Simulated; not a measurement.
**λ, α²F and ρ(T) of GeRh (Pnma)**

Wanted: the electron–phonon coupling λ, α²F(ω) and the phonon-limited resistivity of GeRh (Pnma), on meshes from cheap to dear.

Calculated with an electronic-structure code; DFT PBEsol, scalar-relativistic, plane waves, PAW; PAW set soft_1.

**Measured values to reproduce.**

For RhGe (polycrystalline, solid-state reaction), “Strong Electron-Phonon Coupling Superconductivity Induced by a Low-lying Phonon in IrGe” (2018, arxiv:1803.07238) gives, by low-temperature specific heat fit below 6 K: Sommerfeld coefficient γ (normal-state electronic coefficient, per mol formula unit) 3.55 mJ/(mol K²).

## (1) The structure

Symmetry: Pnma, No. 62, orthorhombic system. Conventional cell: a = 5.700 Å, b = 3.250 Å, c = 6.480 Å, α = 90.00°, β = 90.00°, γ = 90.00°. Nearest to Ge lie 6 Rh at 2.49 to 2.57 Å. Nearest to Rh lie 6 Ge at 2.49 to 2.57 Å. Farther neighbours are not listed.

## (2) Relaxing cell and atoms

Lattice constant and positions set the bands and the force constants, so the cell is relaxed first.

Input file input.yaml:

```yaml
crystal:
  lattice:
    - [5.7, 0.0, 0.0]
    - [0.0, 3.25, 0.0]
    - [0.0, 0.0, 6.48]
  atoms:
    - { symbol: Ge, position: [0.809, 0.75, 0.564] }
    - { symbol: Ge, position: [0.191, 0.25, 0.436] }
    - { symbol: Ge, position: [0.691, 0.25, 0.064] }
    - { symbol: Ge, position: [0.309, 0.75, 0.936] }
    - { symbol: Rh, position: [0.993, 0.75, 0.202] }
    - { symbol: Rh, position: [0.007, 0.25, 0.798] }
    - { symbol: Rh, position: [0.507, 0.25, 0.702] }
    - { symbol: Rh, position: [0.493, 0.75, 0.298] }
kpoints:
  mp_grid: { grid: [6, 8, 4] }
hamiltonian:
  xc: pbesol
  pseudopotentials: { kind: paw, paw: { folder: soft_1 }, xc_functional: pbe }
scf:
  occupations: { method: gaussian, width: 0.1 }
output:
  forces: true
  stress: true
  eigenvalues: true
relax:
  adjacent_minimum: "off"
  f_tol: 0.005
  max_steps: 80
  cell: { stress_tol: 0.05 }
```

Started as:

```console
$ dft run input.yaml --threads 8 --pin off --max-ram 20480MiB --backend cpu --events-out ev --progress --plain --runs-dir out
```

Numbers of over 12 decimals in the logs are rounded to 6 here.

Log:

```text
Engine: dft, aarch64-unknown-linux-gnu
Pseudopotentials: kind: paw
Pseudopotential: Ge, paw, valence charge 14, recommended cutoff 420 eV (normal), soft_1/Ge.paw
Pseudopotential: Rh, paw, valence charge 17, recommended cutoff 420 eV (normal), soft_1/Rh.paw
Functional definition: PBEsol
  exchange = pbesol_x
  correlation = pbesol_c
Crystal: 8 atoms, lattice volume = 120.042 Å³
Basis set: ecut = 420 eV, 2353 PW (Γ), exchange–correlation on 80×48×90 points (8 copies of the dense FFT grid, shifted against one another)
Bands: 75, of which v1, the nominal top of the filled ones, is band 62 counted from 1 (61 counted from 0)
Symmetry: 8 space group operations
Space group: Pnma (ITA 62), of the structure as read, at distance tolerance 4.9e-5 Å
k-points: 60 of 192
Non-local potential: Ge, projectors of the file, l = 0: 2, l = 1: 2, l = 2: 3, l = 3: 1
Non-local potential: Rh, projectors of the file, l = 0: 3, l = 1: 2, l = 2: 2, l = 3: 1
PAW form: soft (Blöchl's): semilocal exchange-correlation on the pseudo side does not see the compensation charge
PAW frozen core: Ge, regenerated for the run's functional, and the local potential with it (the file was generated under x = pbe(κ = 0.804, μ = 0.219515), c = pbe(β = 0.066725))
PAW frozen core: Rh, regenerated for the run's functional, and the local potential with it (the file was generated under x = pbe(κ = 0.804, μ = 0.219515), c = pbe(β = 0.066725))
PAW one-centre angular grid: Ge, 590 points (default); XC on 64 Gauss nodes
PAW one-centre angular grid: Rh, 590 points (default); XC on 64 Gauss nodes
Initial density: superposition of atomic densities (chi_scale 0.1, normalization cell, long waves kept (reshape's long-wave potential 0.00 eV rms))
Initial wavefunctions: pseudopotential atomic-orbital guess
Functional: x = pbesol(κ = 0.804, μ = 0.123457), c = pbesol(β = 0.046)
SCF iter   1: F=—  HF=-42377.751959 eV  |F-HF|=—  |Δ(HF+E_count)|=         —  Δρ=1.18e-1  dr2=2.02e1  ethr=3.10e-3  ⟨swp⟩=5.2  Hψ=14521  notcnv=0  defer=47
preconditioner: auto → Kerker (q_TF=auto, 2.743 Å⁻¹)  [metal: Δε(μ)=0.004 eV  Ē_g=17.432 eV  σ=0.100 eV  W_gap=0.02  n_scr=42 (ndim 8)  ℏωp=32.5 eV  f_vac=0.000  D(μ)=6.21/eV (n_scr^D=60)]
SCF iter   2: F=—  HF=-42374.659140 eV  |F-HF|=—  |Δ(HF+E_count)|=    3.09e0  Δρ=5.46e-2  dr2=4.48e0  ethr=3.10e-3  ⟨swp⟩=2.0  Hψ=6725  notcnv=0  defer=365
SCF iter   3: F=—  HF=-42373.869358 eV  |F-HF|=—  |Δ(HF+E_count)|=   7.90e-1  Δρ=9.27e-3  dr2=6.51e-2  ethr=3.10e-3  ⟨swp⟩=2.0  Hψ=5764  notcnv=0  defer=365
SCF iter   4: F=—  HF=-42373.863889 eV  |F-HF|=—  |Δ(HF+E_count)|=   5.47e-3  Δρ=2.01e-3  dr2=5.20e-3  ethr=5.25e-5  ⟨swp⟩=2.1  Hψ=9122  notcnv=0  defer=359
SCF iter   5: F=—  HF=-42373.859438 eV  |F-HF|=—  |Δ(HF+E_count)|=   4.45e-3  Δρ=9.81e-4  dr2=1.79e-3  ethr=4.19e-6  ⟨swp⟩=2.1  Hψ=5915  notcnv=0  defer=359
SCF iter   6: F=—  HF=-42373.859093 eV  |F-HF|=—  |Δ(HF+E_count)|=   3.45e-4  Δρ=3.92e-4  dr2=1.87e-4  ethr=1.44e-6  ⟨swp⟩=2.0  Hψ=6907  notcnv=0  defer=359
SCF iter   7: F=—  HF=-42373.859049 eV  |F-HF|=—  |Δ(HF+E_count)|=   4.41e-5  Δρ=8.17e-5  dr2=9.73e-6  ethr=1.51e-7  ⟨swp⟩=2.0  Hψ=5626  notcnv=0  defer=359
SCF iter   8: F=—  HF=-42373.859020 eV  |F-HF|=—  |Δ(HF+E_count)|=   2.90e-5  Δρ=2.18e-5  dr2=7.20e-7  ethr=7.85e-9  ⟨swp⟩=2.0  Hψ=5584  notcnv=0  defer=359
SCF iter   9: F=-42373.859020 eV  HF=-42373.859020 eV  |F-HF|=4.45e-9  |Δ(HF+E_count)|=   6.19e-8  Δρ=4.72e-6  dr2=2.35e-8  ethr=8.06e-11  ⟨swp⟩=9.7  Hψ=18123  notcnv=0
SCF 1 converged in 9 iterations: F = -42373.859020 eV  dr2 = 2.35e-8
  greatest PAW one-centre occupation: 0.999 electrons in one spin orbital (limit 2), on the Rh atom at site 7 (counted from 0), in its partial waves of l = 0
relax step   1: F+E_penalty+E_count = -42373.85901953 eV  Δ(F+E_penalty+E_count) = +0.000e0 eV  max|allowed force component| = 1.006e-1 eV/Å  Δτ_max = 0.0000 Å  P = -2.445 GPa  Ω = 120.042 Å³  (9 SCF iters, dr2 threshold 1.00e-7 eV, accepted)
Crystal: 8 atoms, lattice volume = 118.279 Å³
Basis set: ecut = 420 eV, 2313 PW (Γ), exchange–correlation on 80×48×90 points (8 copies of the dense FFT grid, shifted against one another)
Initial density: handed on by an earlier stage of this run
Initial wavefunctions: those handed on with the density
iter 1 solved again at ethr=5.09e-6 eV; its pass at ethr=3.10e-3 eV (dr2=6.31e-3 eV) is discarded
SCF iter   1: F=—  HF=-42373.886114 eV  |F-HF|=—  |Δ(HF+E_count)|=         —  Δρ=2.41e-3  dr2=3.99e-3  ethr=5.09e-6  ⟨swp⟩=2.0  Hψ=19512  notcnv=0
preconditioner: auto → Kerker (q_TF=auto, 2.750 Å⁻¹)  [metal: Δε(μ)=0.032 eV  Ē_g=17.275 eV  σ=0.100 eV  W_gap=0.18  n_scr=42 (ndim 8)  ℏωp=32.7 eV  f_vac=0.000  D(μ)=4.34/eV (n_scr^D=38)]
SCF iter   2: F=—  HF=-42373.885626 eV  |F-HF|=—  |Δ(HF+E_count)|=   4.88e-4  Δρ=1.33e-3  dr2=1.16e-3  ethr=3.22e-6  ⟨swp⟩=1.0  Hψ=4500  notcnv=0
SCF iter   3: F=—  HF=-42373.885454 eV  |F-HF|=—  |Δ(HF+E_count)|=   1.72e-4  Δρ=2.29e-4  dr2=6.44e-5  ethr=9.34e-7  ⟨swp⟩=2.6  Hψ=7348  notcnv=0
SCF iter   4: F=—  HF=-42373.885414 eV  |F-HF|=—  |Δ(HF+E_count)|=   4.00e-5  Δρ=8.73e-5  dr2=9.73e-6  ethr=5.19e-8  ⟨swp⟩=2.0  Hψ=6794  notcnv=0
SCF iter   5: F=—  HF=-42373.885411 eV  |F-HF|=—  |Δ(HF+E_count)|=   3.25e-6  Δρ=3.73e-5  dr2=1.70e-6  ethr=7.84e-9  ⟨swp⟩=2.1  Hψ=6413  notcnv=0
SCF iter   6: F=-42373.885410 eV  HF=-42373.885410 eV  |F-HF|=2.53e-8  |Δ(HF+E_count)|=   2.65e-7  Δρ=8.96e-6  dr2=1.03e-7  ethr=6.45e-10  ⟨swp⟩=5.2  Hψ=16844  notcnv=0
SCF 2 converged in 6 iterations: F = -42373.885410 eV  dr2 = 1.03e-7
relax step   2: F+E_penalty+E_count = -42373.88541040 eV  Δ(F+E_penalty+E_count) = -2.639e-2 eV  max|allowed force component| = 3.341e-2 eV/Å  Δτ_max = 0.0063 Å  P = +0.823 GPa  Ω = 118.279 Å³  energy of the carried Pulay correction = +1.023e-3 eV  (6 SCF iters, dr2 threshold 8.00e-7 eV, accepted)
Crystal: 8 atoms, lattice volume = 118.867 Å³
Basis set: ecut = 420 eV, 2305 PW (Γ), exchange–correlation on 80×48×90 points (8 copies of the dense FFT grid, shifted against one another)
iter 1 solved again at ethr=1.83e-6 eV; its pass at ethr=3.10e-3 eV (dr2=2.27e-3 eV) is discarded
SCF iter   1: F=—  HF=-42373.891848 eV  |F-HF|=—  |Δ(HF+E_count)|=         —  Δρ=1.93e-3  dr2=2.65e-3  ethr=1.83e-6  ⟨swp⟩=2.0  Hψ=22006  notcnv=0
preconditioner: auto → Kerker (q_TF=auto, 2.748 Å⁻¹)  [metal: Δε(μ)=0.002 eV  Ē_g=17.238 eV  σ=0.100 eV  W_gap=0.01  n_scr=42 (ndim 8)  ℏωp=32.7 eV  f_vac=0.000  D(μ)=3.68/eV (n_scr^D=26)]
SCF iter   2: F=—  HF=-42373.891472 eV  |F-HF|=—  |Δ(HF+E_count)|=   3.75e-4  Δρ=1.02e-3  dr2=8.01e-4  ethr=1.83e-6  ⟨swp⟩=1.0  Hψ=4500  notcnv=0
SCF iter   3: F=—  HF=-42373.891352 eV  |F-HF|=—  |Δ(HF+E_count)|=   1.21e-4  Δρ=1.51e-4  dr2=2.50e-5  ethr=6.46e-7  ⟨swp⟩=2.9  Hψ=7446  notcnv=0
SCF iter   4: F=—  HF=-42373.891341 eV  |F-HF|=—  |Δ(HF+E_count)|=   1.08e-5  Δρ=5.14e-5  dr2=2.60e-6  ethr=2.01e-8  ⟨swp⟩=2.0  Hψ=6874  notcnv=0
iter 5 did not close the SCF: its close was put off for the readings that it lacked (scf_convergence_deferred on its scf_iter line)
SCF iter   5: F=-42373.891337 eV  HF=-42373.891338 eV  |F-HF|=2.46e-7  |Δ(HF+E_count)|=   3.04e-6  Δρ=1.66e-5  dr2=4.28e-7  ethr=2.10e-9  ⟨swp⟩=2.0  Hψ=6684  notcnv=0
SCF iter   6: F=-42373.891338 eV  HF=-42373.891338 eV  |F-HF|=1.22e-8  |Δ(HF+E_count)|=   4.91e-8  Δρ=6.46e-6  dr2=5.09e-8  ethr=3.45e-10  ⟨swp⟩=2.1  Hψ=15631  notcnv=0
SCF 3 converged in 6 iterations: F = -42373.891338 eV  dr2 = 5.09e-8
  greatest PAW one-centre occupation: 0.999 electrons in one spin orbital (limit 2), on the Rh atom at site 5 (counted from 0), in its partial waves of l = 0
relax step   3: F+E_penalty+E_count = -42373.89133776 eV  Δ(F+E_penalty+E_count) = -5.927e-3 eV  max|allowed force component| = 3.349e-2 eV/Å  Δτ_max = 0.0104 Å  P = +0.244 GPa  Ω = 118.867 Å³  energy of the carried Pulay correction = +6.800e-4 eV  (6 SCF iters, dr2 threshold 8.00e-7 eV, accepted)
[...]
relax step   4: F+E_penalty+E_count = -42373.89193056 eV  Δ(F+E_penalty+E_count) = -5.928e-4 eV  max|allowed force component| = 2.926e-2 eV/Å  Δτ_max = 0.0149 Å  P = +0.051 GPa  Ω = 119.139 Å³  energy of the carried Pulay correction = +5.222e-4 eV  (6 SCF iters, dr2 threshold 2.89e-7 eV, accepted)
[...]
relax step   5: F+E_penalty+E_count = -42373.89235204 eV  Δ(F+E_penalty+E_count) = -4.215e-4 eV  max|allowed force component| = 1.864e-2 eV/Å  Δτ_max = 0.0059 Å  P = +0.042 GPa  Ω = 119.134 Å³  energy of the carried Pulay correction = +5.249e-4 eV  (6 SCF iters, dr2 threshold 5.35e-8 eV, accepted)
[...]
relax step   6: F+E_penalty+E_count = -42373.89240647 eV  Δ(F+E_penalty+E_count) = -5.443e-5 eV  max|allowed force component| = 2.897e-3 eV/Å  Δτ_max = 0.0017 Å  P = -0.005 GPa  Ω = 119.142 Å³  energy of the carried Pulay correction = +5.205e-4 eV  (6 SCF iters, dr2 threshold 2.17e-8 eV, accepted)
Initial wavefunctions: pseudopotential atomic-orbital guess (no wavefunctions were taken with the density)
iter 1 solved again at ethr=1.10e-7 eV; its pass at ethr=3.10e-3 eV (dr2=1.36e-4 eV) is discarded
SCF iter   1: F=—  HF=-42373.890750 eV  |F-HF|=—  |Δ(HF+E_count)|=         —  Δρ=8.75e-4  dr2=1.93e-5  ethr=1.10e-7  ⟨swp⟩=3.0  Hψ=25100  notcnv=0
preconditioner: auto → Kerker (q_TF=auto, 2.747 Å⁻¹)  [metal: Δε(μ)=0.012 eV  Ē_g=17.227 eV  σ=0.100 eV  W_gap=0.07  n_scr=42 (ndim 8)  ℏωp=32.6 eV  f_vac=0.000  D(μ)=3.48/eV (n_scr^D=26)]
SCF iter   2: F=—  HF=-42373.891693 eV  |F-HF|=—  |Δ(HF+E_count)|=   9.43e-4  Δρ=4.45e-4  dr2=4.96e-6  ethr=1.56e-8  ⟨swp⟩=1.0  Hψ=4503  notcnv=0
SCF iter   3: F=—  HF=-42373.891923 eV  |F-HF|=—  |Δ(HF+E_count)|=   2.30e-4  Δρ=5.19e-6  dr2=7.99e-9  ethr=4.00e-9  ⟨swp⟩=1.0  Hψ=4500  notcnv=0
SCF iter   4: F=—  HF=-42373.891923 eV  |F-HF|=—  |Δ(HF+E_count)|=   9.77e-9  Δρ=1.09e-6  dr2=1.08e-9  ethr=6.45e-12  ⟨swp⟩=2.0  Hψ=7993  notcnv=0
SCF iter   5: F=—  HF=-42373.891923 eV  |F-HF|=—  |Δ(HF+E_count)|=  4.44e-10  Δρ=5.21e-7  dr2=2.27e-10  ethr=1.00e-12  ⟨swp⟩=2.0  Hψ=5925  notcnv=0
SCF iter   6: F=-42373.891923 eV  HF=-42373.891923 eV  |F-HF|=7.28e-12  |Δ(HF+E_count)|=  7.28e-12  Δρ=1.05e-7  dr2=1.72e-11  ethr=1.00e-12  ⟨swp⟩=4.2  Hψ=13874  notcnv=0
SCF 7 converged in 6 iterations: F = -42373.891923 eV  dr2 = 1.72e-11
relax step   7: F+E_penalty+E_count = -42373.89192282 eV  Δ(F+E_penalty+E_count) = +4.837e-4 eV  max|allowed force component| = 2.940e-3 eV/Å  Δτ_max = 0.0000 Å  P = -0.003 GPa  Ω = 119.142 Å³  stress off target by 9.78e-3 GPa  SCF on the basis re-selected at this cell (its energy is not comparable with the rows above)  (6 SCF iters)
basis re-selected at this cell: Δ(F+E_penalty+E_count) = +4.837e-4 eV, ΔP = +0.002 GPa vs the last step (what re-selecting the basis moved, of the pressure what is left beyond the Pulay correction that the steps carried, after the strain that the cell walked since its last selection, with what the two solves' SCF thresholds leave and, on support functions, any second-order correction that the steps lacked; it is no m [...]
SCF converged after 6 iterations
Free energy (F): -42373.891923 eV
Harris-Foulkes:  -42373.891923 eV  (|F-HF|=7.28e-12)
Internal energy: -42373.874542 eV  (E = F + TS)
E sigma→0 (E₀):  -42373.883232 eV
Entropy (-TS):   -0.017381 eV (-2.173 meV/atom)
Fermi energy:    16.969804 eV
--- Per-component energies (eV) ---
  E_band       = -795.518672
  E_kinetic    = 2533.541429
  E_local      = -13823.264552  (includes V_loc(G=0)·N_el)
  E_nonlocal   = 2087.111079
  E_hartree    = 6009.739611
  E_xc         = -1091.950630
  E_vxc        = -1278.283707  (∫ρ·V_xc dr)
  E_paw        = -22057.088098  (= ΣΔE_a)
  E_vpaw       = -2334.103109  (= ΣTr[D̂ρ^β])
  E_aug_tail   = 0.000653  (compensation charges beyond the density's cutoff)
  E_ewald      = -16036.740588
  E_core_change = 4.776553  (= ΣΔE_core)
  E_smearing   = -0.017381  (= −TS)
  E_closure    = 0.000000  (closes the sum)
  Σ components = -42373.891923   (vs F -42373.891923, Δ=0.00e0)
--- Forces (eV/Å), atoms counted from 1 ---
  atom   1  Ge    -0.00293999     0.00000000     0.00231372
  atom   2  Ge     0.00293999     0.00000000    -0.00231372
  atom   3  Ge     0.00293999     0.00000000     0.00231372
  atom   4  Ge    -0.00293999     0.00000000    -0.00231372
  atom   5  Rh    -0.00230659    -0.00000000     0.00165912
  atom   6  Rh     0.00230659     0.00000000    -0.00165912
  atom   7  Rh     0.00230659     0.00000000     0.00165912
  atom   8  Rh    -0.00230659     0.00000000    -0.00165912
  max |Σ_I F_I| component: 2.60e-18 eV/Å
--- Stress (GPa, compression-positive) ---
        0.001993       0.000000       0.000000
        0.000000      -0.000401       0.000000
        0.000000       0.000000      -0.009782
  P = ⅓ Tr σ = -0.0027 GPa (-0.027 kbar)
--- Band table (eV; the first three rows and the last of 60) ---
  k-point 0: bands = [... 58 lower, 15.7514, 15.9243, 16.0176, 16.7064, 17.5262, 18.1805, 19.3743, 19.6120, ... 9 higher]
  k-point 1: bands = [... 58 lower, 15.8658, 15.9879, 15.9959, 16.2852, 17.6888, 18.8920, 19.2852, 19.7853, ... 9 higher]
  k-point 2: bands = [... 58 lower, 15.9109, 15.9109, 16.1120, 16.1120, 18.2632, 18.2632, 20.2352, 20.2352, ... 9 higher]
  k-point 59: bands = [... 58 lower, 15.7322, 15.7322, 16.6894, 16.6894, 16.6894, 16.6894, 20.5942, 20.5942, ... 9 higher]
--- Relaxed structure (6 steps of the walk, 6 accepted, 1 SCFs on fresh bases) ---
  F+E_penalty+E_count = -42373.89192282 eV   max|allowed force component| = 2.940e-3 eV/Å   (the final SCF, on the basis selected at the relaxed cell)
  cell:  # Å, volume = 119.1417 Å³
    - [5.633141, 0.0, 0.0]
    - [0.0, 3.321963, 0.0]
    - [0.0, 0.0, 6.366760]
  atoms:
    - { symbol: Ge, position: [0.808123, 0.75, 0.567271] }
    - { symbol: Ge, position: [0.191877, 0.25, 0.432729] }
    - { symbol: Ge, position: [0.691877, 0.25, 0.067271] }
    - { symbol: Ge, position: [0.308123, 0.75, 0.932729] }
    - { symbol: Rh, position: [0.993996, 0.75, 0.201988] }
    - { symbol: Rh, position: [0.00600395, 0.25, 0.798012] }
    - { symbol: Rh, position: [0.506004, 0.25, 0.701988] }
    - { symbol: Rh, position: [0.493996, 0.75, 0.298012] }
```

Elapsed: 34 s, on 8 threads of Arm Neoverse V1, shared host; peak memory 0.96 GiB; 4.4 min of CPU time.

Relaxation path:

```
step  energy less that of the first step (eV)  largest force component (eV/Å)  pressure (GPa)  volume (Å³)
   1                                   0.0000                          0.1006           -2.45       120.04
   2                                  -0.0264                          0.0334            0.82       118.28
   3                                  -0.0323                          0.0335            0.24       118.87
   4                                  -0.0329                          0.0293            0.05       119.14
   5                                  -0.0333                          0.0186            0.04       119.13
   6                                  -0.0334                          0.0029            0.00       119.14
  7*                                  -0.0329                          0.0029            0.00       119.14
```

Relaxation steps marked * repeat the geometry before them on a plane-wave basis chosen anew for their cell, so energy and pressure can jump there.

Forces are held to the 8 operations that the run works with; a distortion that breaks them can't arise in this run.

```
conventional cell, symmetrised  before  after  change
                         a (Å)   5.700  5.633  -1.2 %
                         b (Å)   3.250  3.322  +2.2 %
                         c (Å)   6.480  6.367  -1.7 %
              volume (Å³/atom)   15.01  14.89  -0.7 %
```

The atoms that moved most (Å, as changes of fractional coordinates times the final cell):

```
atom      dx     dy      dz  length
 Ge3   0.005  0.000   0.021   0.021
 Ge2   0.005  0.000  -0.021   0.021
 Ge1  -0.005  0.000   0.021   0.021
 Ge4  -0.005  0.000  -0.021   0.021
 Rh7  -0.006  0.000   0.000   0.006
 Rh8   0.006  0.000   0.000   0.006
 Rh6  -0.006  0.000   0.000   0.006
 Rh5   0.006  0.000   0.000   0.006
```

The relaxed structure:

```cif
data_structure
_symmetry_space_group_name_H-M 'P 1'
_symmetry_Int_Tables_number 1
_cell_length_a 5.6331
_cell_length_b 3.3220
_cell_length_c 6.3668
_cell_angle_alpha 90.000
_cell_angle_beta 90.000
_cell_angle_gamma 90.000
_cell_volume 119.14
loop_
_atom_site_label
_atom_site_type_symbol
_atom_site_fract_x
_atom_site_fract_y
_atom_site_fract_z
_atom_site_occupancy
Ge1 Ge 0.80812 0.75000 0.56727 1
Ge2 Ge 0.19188 0.25000 0.43273 1
Ge3 Ge 0.69188 0.25000 0.06727 1
Ge4 Ge 0.30812 0.75000 0.93273 1
Rh5 Rh 0.99400 0.75000 0.20199 1
Rh6 Rh 0.00600 0.25000 0.79801 1
Rh7 Rh 0.50600 0.25000 0.70199 1
Rh8 Rh 0.49400 0.75000 0.29801 1
```

This step gave:

```
pressure          : -0.002730 GPa
volume per atom   : 14.89 Å³/atom
metallic on mesh  : yes
gap on the k-mesh : 0 eV
```

The largest force is now 0.0029 eV/Å and the largest stress component 0.0098 GPa.

(Continued in part 2 of 3.)

[Logs are printed without paths, hosts, clocks, repeated set-up lines and the standing remarks that a program may print on its own settings, such as how far it seeks lower states.]

[Hosts, paths, dates, database ids (printed as entryN), source tags and the programs' standing remarks are cut or masked in the printed files.]
